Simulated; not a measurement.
# BN (F-43m): H_i (antibonding, by N), q = +1

One charge state (+1) of a hydrogen interstitial in BN (F-43m), run in a cell of 128 host atoms with 1 H put in.

Calculated with an electronic-structure code; plane-wave PAW DFT, r2SCAN; relaxation and single points of a defect supercell at fixed charge in a uniform background.

**1. The starting structure**

The cell holds 129 atoms: 64 B, 64 N and 1 H. Its edges and angles: a = 10.210 Å, b = 10.210 Å, c = 10.210 Å, α = 60.0°, β = 60.0°, γ = 60.0°. It derives from BN (space group F-43m). Nearest the centre at fractional (0.354, 0.604, 0.604): H129 at 0.00 Å, N54 at 1.03 Å, B61 at 1.56 Å, B55 at 1.56 Å, B85 at 1.56 Å, N62 at 1.81 Å, N86 at 1.81 Å, N56 at 1.81 Å. The cell carries charge +1.

Known beforehand: the electronic dielectric constant, 4.61, and the static one, 6.79, computed on the host (DFPT, PBEsol, on the LDA cell), and a cell off the functional's own equilibrium shifts the ionic part.

The cell's shortest repeat is 10.2 Å.

**2. Relaxation, r2SCAN**

Random displacements of about 0.05 Å break the site symmetry at the start, so that the relaxation can reach a distorted minimum if there is one. Forces are taken at the zone centre alone. The cell holds 1 electron fewer than the neutral one, with a uniform background that keeps it neutral on the whole.

Input file qp1.relax/input.yaml:

```yaml
crystal:
  lattice:
    - [0.0, 1.8048652, 1.8048652]
    - [1.8048652, 0.0, 1.8048652]
    - [1.8048652, 1.8048652, 0.0]
  atoms:
    - { symbol: B, position: [0.0, 0.0, 0.0] }
    - { symbol: "N", position: [0.25, 0.25, 0.25] }
  supercell: [4, 4, 4]
  defects:
    - { interstitial: { symbol: H, position: [0.35373, 0.60373, 0.60373] } }
total_charge: 1
basis:
  ecutwfc: 500
  xc_grid: 2
hamiltonian:
  xc: r2scan
kpoints:
  mp_grid: { grid: [1, 1, 1] }
scf:
  occupations: { method: fixed }
  max_iter: 80
output:
  forces: true
  charged_corrections: { epsilon: 4.61, static_epsilon: 6.79 }
relax:
  f_tol: 0.02
  max_steps: 80
  random_displacement: { amplitude: 0.05, seed: 7461 }
checkpoint:
  write: "../qp1.relax.run"
  compress: false
  write_wavefunctions: true
  write_every: 100000
```

Command:

```bash
$ dft run input.yaml --threads 10 --pin off --max-ram 37683MiB --backend cuda --events-out ev --progress --plain --runs-dir out
```

Numbers of over 12 decimals in the logs are rounded to 6 here.

Log:

```text
[... repeated set-up lines and file paths are left out, and long positions are rounded to six places ...]
Engine: dft, x86_64-unknown-linux-gnu
Pseudopotentials: kind: paw
Pseudopotential: B, paw, valence charge 3, recommended cutoff 500 eV (meta_gga), B.paw
Pseudopotential: N, paw, valence charge 5, recommended cutoff 500 eV (meta_gga), N.paw
Pseudopotential: H, paw, valence charge 1, recommended cutoff 500 eV (meta_gga), H.paw
Functional definition: r2SCAN
  parameter k0 = 0.174
  parameter k1 = 0.065
  parameter a1 = 4.9479
  exchange = r2scan_x(k0 = k0, k1 = k1, a1 = a1)
  correlation = r2scan_c
device memory: the entry about to start is reckoned to put 3.8 GiB on a device that reports 78.6 GiB free
GPU FFT provider: cuFFT
GPU libraries: cuBLAS 13.8.2, cuFFT 12.4.0, cuSOLVER 12.3.4
Crystal: 129 atoms, lattice volume = 752.565 Å³
Basis set: ecut = 500 eV, 19195 PW (Γ), exchange–correlation on 150×150×150 points (8 copies of the dense FFT grid, shifted against one another)
Bands: 385, of which v1, the nominal top of the filled ones, is band 256 counted from 1 (255 counted from 0)
Symmetry: 1 space group operations
k-points: 1
Non-local potential: B, projectors of the file, l = 0: 2, l = 1: 2, l = 2: 1
Non-local potential: N, projectors of the file, l = 0: 2, l = 1: 2, l = 2: 1
Non-local potential: H, projectors of the file, l = 0: 2, l = 1: 1
PAW form: soft (Blöchl's): semilocal exchange-correlation on the pseudo side does not see the compensation charge
PAW frozen core: B, regenerated for the run's functional (the file was generated under x = pbe(κ = 0.804, μ = 0.219515), c = pbe(β = 0.066725))
PAW frozen core: N, regenerated for the run's functional (the file was generated under x = pbe(κ = 0.804, μ = 0.219515), c = pbe(β = 0.066725))
PAW one-centre angular grid: B, 302 points (default); XC on 160 Gauss nodes
PAW one-centre angular grid: N, 302 points (default); XC on 160 Gauss nodes
PAW one-centre angular grid: H, 302 points (default); XC on 160 Gauss nodes
Initial density: superposition of atomic densities (neutral atoms scaled as one to the charged cell's electrons: chi_scale 0, normalization atom), corrected by the library's trained network
Initial wavefunctions: pseudopotential atomic-orbital guess
GPU buffer pool allocated for 421875 grid points (all kernels)
GPU transforms: local potential and band sums: pruned to the plane-wave sphere, on 75×75×75
Functional: x = r2scan, c = r2scan; τ floored in thin density (d = 2e-4 eV/Å³)
SCF iter   1: F=—  HF=-34823.971781 eV  |F-HF|=—  |Δ(HF+E_count)|=         —  Δρ=1.62e-2  dr2=1.95e0  dr2_τ=2.19e1  ethr=1.77e-3  ⟨swp⟩=4.0  Hψ=1302  notcnv=0  defer=126
preconditioner: auto → Resta (q_TF=auto, 2.559 Å⁻¹)  ε∞=3.6  [insulator: Δε(μ)=4.558 eV  Ē_g=18.913 eV  n_scr=180 (ndim 8)  ℏωp=30.6 eV  f_vac=0.000  ε∞_Penn≈3.6]
SCF iter   2: F=—  HF=-34829.753705 eV  |F-HF|=—  |Δ(HF+E_count)|=    5.78e0  Δρ=8.72e-3  dr2=3.85e-1  dr2_τ=2.46e-2  ethr=3.81e-4  ⟨swp⟩=2.0  Hψ=652  notcnv=0  defer=126
SCF iter   3: F=—  HF=-34829.750023 eV  |F-HF|=—  |Δ(HF+E_count)|=   3.68e-3  Δρ=1.99e-3  dr2=1.16e-2  dr2_τ=2.43e-3  ethr=7.53e-5  ⟨swp⟩=2.0  Hψ=454  notcnv=0  defer=127
SCF iter   4: F=—  HF=-34829.751730 eV  |F-HF|=—  |Δ(HF+E_count)|=   1.71e-3  Δρ=4.95e-4  dr2=1.18e-3  dr2_τ=1.29e-4  ethr=2.26e-6  ⟨swp⟩=2.0  Hψ=518  notcnv=0  defer=127
SCF iter   5: F=—  HF=-34829.753120 eV  |F-HF|=—  |Δ(HF+E_count)|=   1.39e-3  Δρ=1.06e-4  dr2=5.05e-5  dr2_τ=1.32e-5  ethr=2.31e-7  ⟨swp⟩=2.0  Hψ=625  notcnv=0  defer=127
SCF iter   6: F=-34829.753139 eV  HF=-34829.753140 eV  |F-HF|=4.41e-7  |Δ(HF+E_count)|=   1.97e-5  Δρ=2.91e-5  dr2=3.82e-6  dr2_τ=4.48e-7  ethr=1.95e-9  ⟨swp⟩=4.0  Hψ=1093  notcnv=0
SCF 1 converged in 6 iterations: F = -34829.753139 eV  dr2 = 3.82e-6
  greatest PAW one-centre occupation: 0.807 electrons in one spin orbital (limit 2), on the N atom at site 53 (counted from 0), in its partial waves of l = 0
relax step   1: F+E_penalty+E_count = -34829.75313931 eV  Δ(F+E_penalty+E_count) = +0.000e0 eV  max|allowed force component| = 4.932e0 eV/Å  Δτ_max = 0.0000 Å  (6 SCF iters, dr2 threshold 1.00e-5 eV, accepted)
[... the SCF cycles and remarks between the steps are left out from here to the last step ...]
relax step   2: F+E_penalty+E_count = -34835.04808385 eV  Δ(F+E_penalty+E_count) = -5.295e0 eV  max|allowed force component| = 2.363e0 eV/Å  Δτ_max = 0.0889 Å  (5 SCF iters, dr2 threshold 1.00e-4 eV, accepted)
relax step   3: F+E_penalty+E_count = -34836.72250831 eV  Δ(F+E_penalty+E_count) = -1.674e0 eV  max|allowed force component| = 7.464e-1 eV/Å  Δτ_max = 0.2000 Å  (5 SCF iters, dr2 threshold 1.00e-4 eV, accepted)
relax step   4: F+E_penalty+E_count = -34836.84684796 eV  Δ(F+E_penalty+E_count) = -1.243e-1 eV  max|allowed force component| = 1.325e0 eV/Å  Δτ_max = 0.2000 Å  (5 SCF iters, dr2 threshold 5.56e-5 eV, accepted)
relax step   5: F+E_penalty+E_count = -34836.94880403 eV  Δ(F+E_penalty+E_count) = -1.020e-1 eV  max|allowed force component| = 1.107e0 eV/Å  Δτ_max = 0.1332 Å  (5 SCF iters, dr2 threshold 1.00e-4 eV, accepted)
relax step   6: F+E_penalty+E_count = -34836.68572135 eV  Δ(F+E_penalty+E_count) = +2.631e-1 eV  max|allowed force component| = 2.898e0 eV/Å  Δτ_max = 0.1954 Å  (5 SCF iters, dr2 threshold 1.00e-4 eV, rejected (line search))
relax step   7: F+E_penalty+E_count = -34837.00423925 eV  Δ(F+E_penalty+E_count) = -5.544e-2 eV  max|allowed force component| = 1.191e-1 eV/Å  Δτ_max = 0.0977 Å  (6 SCF iters, accepted)
relax step   8: F+E_penalty+E_count = -34837.00501457 eV  Δ(F+E_penalty+E_count) = -7.753e-4 eV  max|allowed force component| = 8.021e-2 eV/Å  Δτ_max = 0.0199 Å  (4 SCF iters, dr2 threshold 8.87e-7 eV, accepted)
relax step   9: F+E_penalty+E_count = -34837.00590880 eV  Δ(F+E_penalty+E_count) = -8.942e-4 eV  max|allowed force component| = 5.146e-2 eV/Å  Δτ_max = 0.0180 Å  (5 SCF iters, dr2 threshold 4.02e-7 eV, accepted)
relax step  10: F+E_penalty+E_count = -34837.00608394 eV  Δ(F+E_penalty+E_count) = -1.751e-4 eV  max|allowed force component| = 2.102e-3 eV/Å  Δτ_max = 0.0079 Å  (4 SCF iters, dr2 threshold 1.09e-6 eV, accepted)
iter 1 solved again at ethr=1.09e-11 eV; its pass at ethr=3.10e-3 eV (dr2=5.58e-8 eV) is discarded
SCF iter   1: F=—  HF=-34837.006084 eV  |F-HF|=—  |Δ(HF+E_count)|=         —  Δρ=4.28e-6  dr2=5.58e-8  dr2_τ=7.22e-9  ethr=1.09e-11  ⟨swp⟩=2.0  Hψ=1114  notcnv=0  defer=125
SCF iter   2: F=-34837.006084 eV  HF=-34837.006084 eV  |F-HF|=1.24e-8  |Δ(HF+E_count)|=   2.35e-8  Δρ=2.43e-6  dr2=1.77e-8  dr2_τ=1.57e-9  ethr=1.09e-11  ⟨swp⟩=3.0  Hψ=901  notcnv=0
SCF 11 converged in 2 iterations: F = -34837.006084 eV  dr2 = 1.77e-8
relax step  11: F+E_penalty+E_count = -34837.00608396 eV  Δ(F+E_penalty+E_count) = -1.185e-8 eV  max|allowed force component| = 2.116e-3 eV/Å  Δτ_max = 0.0000 Å  (2 SCF iters, accepted)
NSCF: frozen V_eff on 1 k-points
the band table was solved once a step of the walk had ended and its energy, with any forces and stress, was formed, with the checks that follow a solve (2769 applications of the Hamiltonian). They found nothing against the state; [...]
iter 1 solved again at ethr=3.46e-12 eV; its pass at ethr=3.10e-3 eV (dr2=1.77e-8 eV) is discarded
SCF iter   1: F=—  HF=-34837.006084 eV  |F-HF|=—  |Δ(HF+E_count)|=         —  Δρ=2.43e-6  dr2=1.77e-8  dr2_τ=1.57e-9  ethr=3.46e-12  ⟨swp⟩=2.0  Hψ=1325  notcnv=0
SCF iter   2: F=-34837.006084 eV  HF=-34837.006084 eV  |F-HF|=4.83e-9  |Δ(HF+E_count)|=   8.45e-9  Δρ=1.44e-6  dr2=6.52e-9  dr2_τ=5.01e-10  ethr=3.45e-12  ⟨swp⟩=2.0  Hψ=645  notcnv=0
SCF 12 converged in 2 iterations: F = -34837.006084 eV  dr2 = 6.52e-9
NSCF: frozen V_eff on 1 k-points
the band table was solved once a step of the walk had ended and its energy, with any forces and stress, was formed, with the checks that follow a solve (1660 applications of the Hamiltonian). They found nothing against the state; [...]
SCF converged after 2 iterations
Free energy (F): -34837.006084 eV
Harris-Foulkes:  -34837.006084 eV  (|F-HF|=4.83e-9)
Internal energy: -34837.006084 eV  (E = F + TS)
E sigma→0 (E₀):  -34837.006084 eV
Fermi energy:    11.131904 eV
--- Per-component energies (eV) ---
  E_band       = 1441.340416
  E_kinetic    = 11941.635769
  E_local      = -11235.986337  (includes V_loc(G=0)·N_el)
  E_nonlocal   = 3573.671666
  E_hartree    = 3191.167490
  E_xc         = -5912.093943
  E_vxc        = -8181.850200  (∫ρ·V_xc dr)
  E_paw        = -13410.168909  (= ΣΔE_a)
  E_vpaw       = -1486.251396  (= ΣTr[D̂ρ^β])
  E_aug_tail   = 0.000606  (compensation charges beyond the density's cutoff)
  E_vtau       = 447.785229  (kinetic-family band-sum trace: ∫τ·v_τ [+ j·A + Jᵃ·Aᵃ] dr)
  E_ewald      = -22982.160001
  E_core_change = -3.072425  (= ΣΔE_core)
  E_smearing   = -0.000000  (= −TS)
  E_closure    = -0.000000  (closes the sum)
  E_deformation_potential = 20.914391  (in the stress; not in F)
  Σ components = -34837.006084   (vs F -34837.006084, Δ=0.00e0)
--- Forces (eV/Å), atoms counted from 1 ---
  atom   1  B     -0.00016017    -0.00013116     0.00004956
  atom   2  N      0.00017616     0.00011906     0.00003149
  [... 51 atoms left out ...]
  atom  54  N      0.00198591     0.00093364     0.00127395
  atom  55  B      0.00075082    -0.00082122    -0.00140917
  atom  56  N     -0.00112437    -0.00036349     0.00071914
  [... 4 atoms left out ...]
  atom  61  B      0.00077797    -0.00159460    -0.00070417
  atom  62  N     -0.00118566     0.00086060    -0.00013290
  [... 22 atoms left out ...]
  atom  85  B     -0.00017614    -0.00005515     0.00032755
  atom  86  N     -0.00004588    -0.00173486    -0.00195453
  atom  87  B     -0.00055736     0.00083238     0.00076776
  [... 5 atoms left out ...]
  atom  93  B     -0.00060306     0.00060203     0.00078632
  [... 35 atoms left out ...]
  atom 129  H     -0.00212087     0.00032107     0.00027994
  max |Σ_I F_I| component: 1.86e-3 eV/Å
--- Charged-cell corrections in eV (Makov–Payne, q = +1.000 e, ε = 6.790) ---
  F (periodic)     = -34837.006084  (uncorrected; the corrections below are reported, never added to it)
  E_corr1          = +0.336700  (monopole, q²α_M/2εL)
  F Makov-Payne    = -34836.669384  (F + E_corr1; no measured alignment; for a localised charge, not one spread in a band: unchecked)
  no potential alignment in this run, which stands beside a crystal: run the host's input off dft write-host-input, and read the two finished runs by dft place-levels (neither reads a slab, a wire or a sheet, whose cell leaves a vacuum)
--- Band table (eV) ---
  k-point 0: bands = ["-10.3370", "-9.2544", "-8.9201", "-8.7171", [... 377 left out ...] "25.0143", "25.0197", "25.0420", "25.0492"]
--- Relaxed structure (11 steps of the walk, 10 accepted, 0 SCFs on fresh bases) ---
  F+E_penalty+E_count = -34837.00608396 eV   max|allowed force component| = 2.116e-3 eV/Å
  atoms:
    - { symbol: B, position: [-0.000194, 0.000445, 0.000200] }
    - { symbol: N, position: [0.062280, 0.062955, 0.062710] }
    [... 51 atoms left out ...]
    - { symbol: N, position: [0.285859, 0.573790, 0.573547] }
    - { symbol: B, position: [0.239159, 0.501274, 0.759173] }
    - { symbol: N, position: [0.311358, 0.563025, 0.812532] }
    [... 4 atoms left out ...]
    - { symbol: B, position: [0.239159, 0.759416, 0.501030] }
    - { symbol: N, position: [0.311357, 0.812776, 0.562781] }
    [... 22 atoms left out ...]
    - { symbol: B, position: [0.549424, 0.481471, 0.481229] }
    - { symbol: N, position: [0.566494, 0.560489, 0.560244] }
    - { symbol: B, position: [0.499769, 0.498312, 0.751996] }
    [... 5 atoms left out ...]
    - { symbol: B, position: [0.499769, 0.752240, 0.498069] }
    [... 35 atoms left out ...]
    - { symbol: H, position: [0.393143, 0.563036, 0.562786] }
```

It took 13 s on 1 × NVIDIA H100 80GB HBM3 with 10 threads of AMD EPYC 7R13 (Zen 3), shared host; peak memory 1.4 GiB; 46 s of CPU time.

The steps of the relaxation:

| step | energy less that of the first step (eV) | largest force component (eV/Å) |
| --- | --- | --- |
| 1 | 0.0000 | 4.9317 |
| 2 | -5.2949 | 2.3628 |
| 3 | -6.9694 | 0.7464 |
| 4 | -7.0937 | 1.3253 |
| 5 | -7.1957 | 1.1071 |
| 6 | -6.9326 | 2.8984 |
| 7 | -7.2511 | 0.1191 |
| 8 | -7.2519 | 0.0802 |
| 9 | -7.2528 | 0.0515 |
| 10 | -7.2529 | 0.0021 |
| 11 | -7.2529 | 0.0021 |

Relaxation step 6 was tried and not accepted.

The atoms that moved most (Å, from the sites as typed, ahead of the random displacement, the mean shift of all atoms taken out):

```
atom      dx      dy      dz  length
H129  -0.589  -0.012  -0.011   0.589
 B85  -0.269   0.221   0.221   0.412
 N54   0.162  -0.113  -0.113   0.228
 B55   0.076  -0.013  -0.071   0.105
 B61   0.076  -0.071  -0.013   0.105
B117  -0.022   0.042   0.042   0.063
B109  -0.037   0.040   0.019   0.057
B115  -0.037   0.019   0.040   0.057
```

The largest force component ends at 0.0021 eV/Å, within the tolerance of 0.02 eV/Å. The energy fell by 7.25 eV, counted from the randomly displaced start.

Neighbours of H129 at the end:

```
atom  distance (Å)
 N54         0.998
 B85         1.403
 N86         1.744
 B61         1.861
 B55         1.861
 N62         2.252
 N56         2.252
 N84         2.279
 N78         2.279
 B53         2.319
 B93         2.337
 B87         2.337
```

Among the bonds that opened: B85–N54 1.56 to 2.20 Å.

(Part 1 of 2 ends here.)

[Logs are printed without paths, hosts, clocks, repeated set-up lines and the standing remarks that a program may print on its own settings, such as how far it seeks lower states.]

[Hosts, paths, dates, database ids (printed as entryN), source tags and the programs' standing remarks are cut or masked in the printed files.]

[A defect's name tells the site on which it was built; relaxed atoms can leave that site.]

[For some hosts the program warned that the k-mesh of the response run may be too coarse for force constants and the static dielectric constant; such warnings are not shown here.]
